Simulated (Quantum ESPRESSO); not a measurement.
# O K-edge XANES of ThGeO4 (I4_1/amd), part 2 of 4

What does one-electron theory with a core hole give for the O K edge of ThGeO4 (I4_1/amd)?

Quantum ESPRESSO 7.5; X-ray absorption near-edge structure, plane-wave PAW PBEsol, one-electron final states by a Lanczos continued fraction.

So far. Step 2 (Ground state of the crystal): The mesh shows a gap of 4.04 eV, so the hole is first treated in a charged cell, without the excited electron. Step 3 (Spectrum without a core hole, O atom 5): Main maxima below 24 eV (height): 2.7 eV (1.52), 5.7 eV (2.15), 8.0 eV (1.57), 12.9 eV (0.98) and 19.3 eV (0.78). A K edge sees empty p states on the absorber.

### Step 6. The atom with a core hole

Level of this step: all-electron atom with a core hole and its PAW potential, PBEsol, scalar-relativistic (Quantum ESPRESSO).

The frozen core must hold the hole, so the absorber gets a data set of its own.

The input, O.pbesol-n-kjpaw-1sch.ld1.in:

```
&input
   title='O', zed=8., rel=1, iswitch=3, dft='PBESOL',
   config='1s1 2s2 2p5'
/
&inputp
   file_pseudopw='O.pbesol-n-kjpaw-1sch.UPF', author='',
   lpaw=.true.,
   pseudotype=3,
   lloc=-1,
   rcloc=1.1,
   which_augfun='PSQ',
   rmatch_augfun_nc=.true.,
   nlcc=.true.,
   new_core_ps=.true.,
   rcore=0.7,
   tm=.true.,
   zval=7,
   lgipaw_reconstruction=.true., use_paw_as_gipaw=.true.
/
4
2S  1  0  2.00  0.00  1.00  1.30  0.0
2S  1  0  0.00  1.00  1.00  1.30  0.0
2P  2  1  5.00  0.00  0.90  1.35  0.0
2P  2  1  0.00  0.05  0.90  1.35  0.0
```

Launch:

```
> ld1.x < O.pbesol-n-kjpaw-1sch.ld1.in > O.pbesol-n-kjpaw-1sch.ld1.out
```

The log of the run:

```text
     [... banner and references ...]
PAW data will be used for GIPAW calculation
     --------------------------- All-electron run ----------------------------

     O
     scalar relativistic calculation

     atomic number is  8.00
     dft =PBESOL   lsd =0 sic =0 latt =0  beta=0.20 tr2=1.0E-14
     Exchange-correlation= PBESOL
                           (   1   4  10   8   0   0   0)
     mesh =1095 r(mesh) =  99.04343 a.u. xmin = -7.00 dx = 0.01250
     1 Ry =  13.60569312 eV, c = 137.03599908

     n l     nl                  e(Ry)          e(Ha)          e(eV)
     1 0     1S 1( 1.00)       -42.0918       -21.0459      -572.6886
     2 0     2S 1( 2.00)        -1.9341        -0.9671       -26.3152
     2 1     2P 1( 5.00)        -0.8492        -0.4246       -11.5534

     final scf error:  7.9E-15 reached in  21 iterations

     Etot =    -110.333738 Ry,     -55.166869 Ha,   -1501.166979 eV

     Ekin =     109.962805 Ry,      54.981402 Ha,    1496.120178 eV
     Encl =    -271.267939 Ry,    -135.633970 Ha,   -3690.788338 eV
     Eh   =      64.057535 Ry,      32.028767 Ha,     871.547163 eV
     Exc  =     -13.086138 Ry,      -6.543069 Ha,    -178.045982 eV

     normalization and overlap integrals

     s(1S/1S) =  1.000000  <r> =   0.1927  <r2> =    0.0500  r(max) =   0.1266
     s(1S/2S) = -0.000242
     s(2S/2S) =  1.000000  <r> =   1.0681  <r2> =    1.3914  r(max) =   0.8151
     s(2P/2P) =  1.000000  <r> =   1.0976  <r2> =    1.6046  r(max) =   0.7104

     ------------------------ End of All-electron run ------------------------

     --------------------- Generating PAW atomic setup --------------------

      Generating local potential from pseudized AE potential:
      Matching radius rcloc =   1.1000

[...]
(   1   4  10   8   0   0   0)
     mesh =1095 r(mesh) =  99.04343 a.u. xmin = -7.00 dx = 0.01250
     1 Ry =  13.60569312 eV, c = 137.03599908

     n l     nl                  e(Ry)          e(Ha)          e(eV)
[...]
final scf error:  7.9E-15 reached in  21 iterations

     Etot =    -110.333738 Ry,     -55.166869 Ha,   -1501.166979 eV

     Ekin =     109.962805 Ry,      54.981402 Ha,    1496.120178 eV
     Encl =    -271.267939 Ry,    -135.633970 Ha,   -3690.788338 eV
     Eh   =      64.057535 Ry,      32.028767 Ha,     871.547163 eV
     Exc  =     -13.086138 Ry,      -6.543069 Ha,    -178.045982 eV

     normalization and overlap integrals

     s(1S/1S) =  1.000000  <r> =   0.1927  <r2> =    0.0500  r(max) =   0.1266
     s(1S/2S) = -0.000242
     s(2S/2S) =  1.000000  <r> =   1.0681  <r2> =    1.3914  r(max) =   0.8151
     s(2P/2P) =  1.000000  <r> =   1.0976  <r2> =    1.6046  r(max) =   0.7104

     ------------------------ End of All-electron run ------------------------

     ---------------------- Testing the pseudopotential ----------------------

     O
     scalar relativistic calculation

     atomic number is  8.00   valence charge is  7.00
     dft = SLA  PW   PSX  PSC   lsd =0 sic =0 latt =0  beta=0.20 tr2=1.0E-14
     mesh =1095 r(mesh) =  99.04343 xmin = -7.00 dx = 0.01250

     n l     nl             e AE (Ry)        e PS (Ry)    De AE-PS (Ry)
     1 0     2S   1( 2.00)       -1.93413       -1.93414        0.00000
     2 1     2P   1( 5.00)       -0.84916       -0.84916        0.00001

     eps = 4.7E-15  iter =  4

     Etot =    -110.333738 Ry,     -55.166869 Ha,   -1501.166979 eV
     Etotps =   -51.199817 Ry,     -25.599909 Ha,    -696.609003 eV

     Ekin =      48.281940 Ry,      24.140970 Ha,     656.909257 eV
     Encl =    -128.188770 Ry,     -64.094385 Ha,   -1744.097060 eV
     Ehrt =      41.793146 Ry,      20.896573 Ha,     568.624721 eV
     Ecxc =     -13.086134 Ry,      -6.543067 Ha,    -178.045921 eV
     (Ecc =      -0.074215 Ry,      -0.037107 Ha,      -1.009745 eV)

     ---------------------- End of pseudopotential test ----------------------
```

The job ended after 0.63 s (1 MPI rank of Arm Neoverse V1, shared host; peak memory 0.12 GiB).

Removing the core electron and adding it to the valence shell costs the free atom 532.9 eV.

### Step 7. Cell with FCH, O atom 5

The holes are 6.1 Å apart. The excited electron is left out and a uniform background balances the charge.

The input, scf.in:

```
&control
   calculation='scf', prefix='x', pseudo_dir='../pp', outdir='tmp', tprnfor=.true.
/
&system
   ibrav=0, nat=12, ntyp=4, nbnd=44
   ecutwfc=88, ecutrho=490
   occupations='fixed'
   tot_charge=1
/
&electrons
   conv_thr=1.2e-07, electron_maxstep=120
   mixing_beta=0.5
/
ATOMIC_SPECIES
Th 1.0 Th.pbesol-spfn-kjpaw.UPF
Ge 1.0 Ge.pbesol-n-kjpaw.UPF
O0 1.0 O.pbesol-n-kjpaw-1sch.UPF
O 1.0 O.pbesol-n-kjpaw.UPF
CELL_PARAMETERS angstrom
  -3.61500000 3.61500000 3.26950000
  3.61500000 -3.61500000 3.26950000
  3.61500000 3.61500000 -3.26950000
ATOMIC_POSITIONS crystal
Th   0.75000000 0.25000000 0.50000000
Th   0.00000000 0.00000000 0.00000000
Ge   0.25000000 0.75000000 0.50000000
Ge   0.50000000 0.50000000 0.00000000
O0   0.67860000 0.85890000 0.18030000
O    0.60890000 0.92860000 0.68030000
O    0.67860000 0.49830000 0.81970000
O    0.24830000 0.92860000 0.31970000
O    0.07140000 0.75170000 0.68030000
O    0.14110000 0.32140000 0.81970000
O    0.07140000 0.39110000 0.31970000
O    0.50170000 0.32140000 0.18030000
K_POINTS automatic
4 4 4 0 0 0
```

Launch:

```
> OMP_NUM_THREADS=1 mpirun --oversubscribe --bind-to none -np 4 pw.x -nk 4 -in scf.in > scf.out
```

The log of the run:

```text
     [... banner and references ...]
[banner, memory and clock lines left out]
using ibrav=0 with symmetry is DISCOURAGED, use correct ibrav instead

     G-vector sticks info

     bravais-lattice index     =            0
     lattice parameter (alat)  =      11.4677  a.u.
     unit-cell volume          =    1153.3325 (a.u.)^3
     number of atoms/cell      =           12
     number of atomic types    =            4
     number of electrons       =        80.00
     number of Kohn-Sham states=           44
     kinetic-energy cutoff     =      88.0000  Ry
     charge density cutoff     =     490.0000  Ry
     scf convergence threshold =      1.2E-07
     mixing beta               =       0.5000
     number of iterations used =            8  plain     mixing
     Exchange-correlation= SLA  PW   PSX  PSC
                           (   1   4  10   8   0   0   0)

     celldm(1)=  11.467708  celldm(2)=   0.000000  celldm(3)=   0.000000
     celldm(4)=   0.000000  celldm(5)=   0.000000  celldm(6)=   0.000000

     crystal axes: (cart. coord. in units of alat)
               a(1) = (  -0.595704   0.595704   0.538770 )
               a(2) = (   0.595704  -0.595704   0.538770 )
               a(3) = (   0.595704   0.595704  -0.538770 )

     reciprocal axes: (cart. coord. in units 2 pi/alat)
               b(1) = (  0.000000  0.839343  0.928039 )
               b(2) = (  0.839343  0.000000  0.928039 )
               b(3) = (  0.839343  0.839343  0.000000 )

     PseudoPot. #1 for Th:     Pseudo is Projector augmented-wave + core cor, Zval = 12.0

     PseudoPot. #2 for Ge:     Pseudo is Projector augmented-wave + core cor, Zval =  4.0

     ../pp/O.pbesol-n-kjpaw-1sch.UPF
[...]
ethr =  2.28E-10,  avg # of iterations = 11.1

     total energy              =   -2569.72784809 Ry
     estimated scf accuracy    <       0.00000119 Ry

     iteration # 37     ecut=    88.00 Ry     beta= 0.50
     Davidson diagonalization with overlap
     ethr =  2.28E-10,  avg # of iterations =  6.0

     End of self-consistent calculation

          k = 0.0000 0.0000 0.0000 ( 16107 PWs)   bands (ev):

   -29.7282 -29.5436 -15.2962 -10.8595 -10.7299 -10.6369 -10.4915 -10.2251
    -9.7065  -9.4990  -7.4169  -7.2466  -7.0729  -6.2648  -5.9241  -5.9216
    -2.0568   0.1075   0.4676   0.4781   1.3190   2.6678   3.3084   3.3534
     3.7407   4.2963   4.4405   4.6033   4.9378   5.3064   5.6699   5.9131
     6.1496   6.1698   6.3764   6.5427   6.5888   6.7748   6.9712   7.0202
    10.7489  12.2450  12.3572  12.5120

     [... bands of 23 further k-points ...]

     highest occupied, lowest unoccupied level (ev):     7.1483   10.7489

!    total energy              =   -2569.72784824 Ry
     total all-electron energy =   -115317.961096 Ry
     estimated scf accuracy    <       0.00000003 Ry

     The total energy is the sum of the following terms:
     one-electron contribution =    -109.89342501 Ry
     hartree contribution      =     108.77219756 Ry
     xc contribution           =    -264.51358115 Ry
     ewald contribution        =    -337.81997389 Ry
     one-center paw contrib.   =   -1966.27306576 Ry

     convergence has been achieved in  37 iterations

     Forces acting on atoms (cartesian axes, Ry/au):

     atom    1 type  1   force =     0.09635979    0.00000000    0.02501888
     atom    2 type  1   force =    -0.04055773   -0.00000000    0.07225818
     atom    3 type  2   force =     0.00315643    0.00000000   -0.00869988
[...]
atom   11 type  4   force =    -0.06735338   -0.00000000   -0.06390724
     atom   12 type  4   force =     0.01291435    0.04505548   -0.02124563

     Total force =     0.299368     Total SCF correction =     0.000082

     XML data file, charge density, pseudopotentials, collected wavefunctions
```

Wall time 11 min (4 MPI ranks); peak memory 0.78 GiB.

Energy with the hole: -1568980.790 eV, cores included.

[end of part 2 of 4]

[Banner, clock and machine lines of the logs are left out without a mark of their own.]

[Logs are printed without paths, hosts, clocks, repeated set-up lines and the standing remarks that a program may print on its own settings, such as how far it seeks lower states.]

[Hosts, paths, dates, database ids (printed as entryN), source tags and the programs' standing remarks are cut or masked in the printed files.]

[Lists of maxima count a maximum above −3 eV only where it reaches 4 % of the highest in the window and stands out from its surroundings by 2 % of it (1.5 % where it reaches 55 %); shoulders and weaker maxima are passed over, and of the rest the first, up to two pre-edge ones and the few strongest are named.]
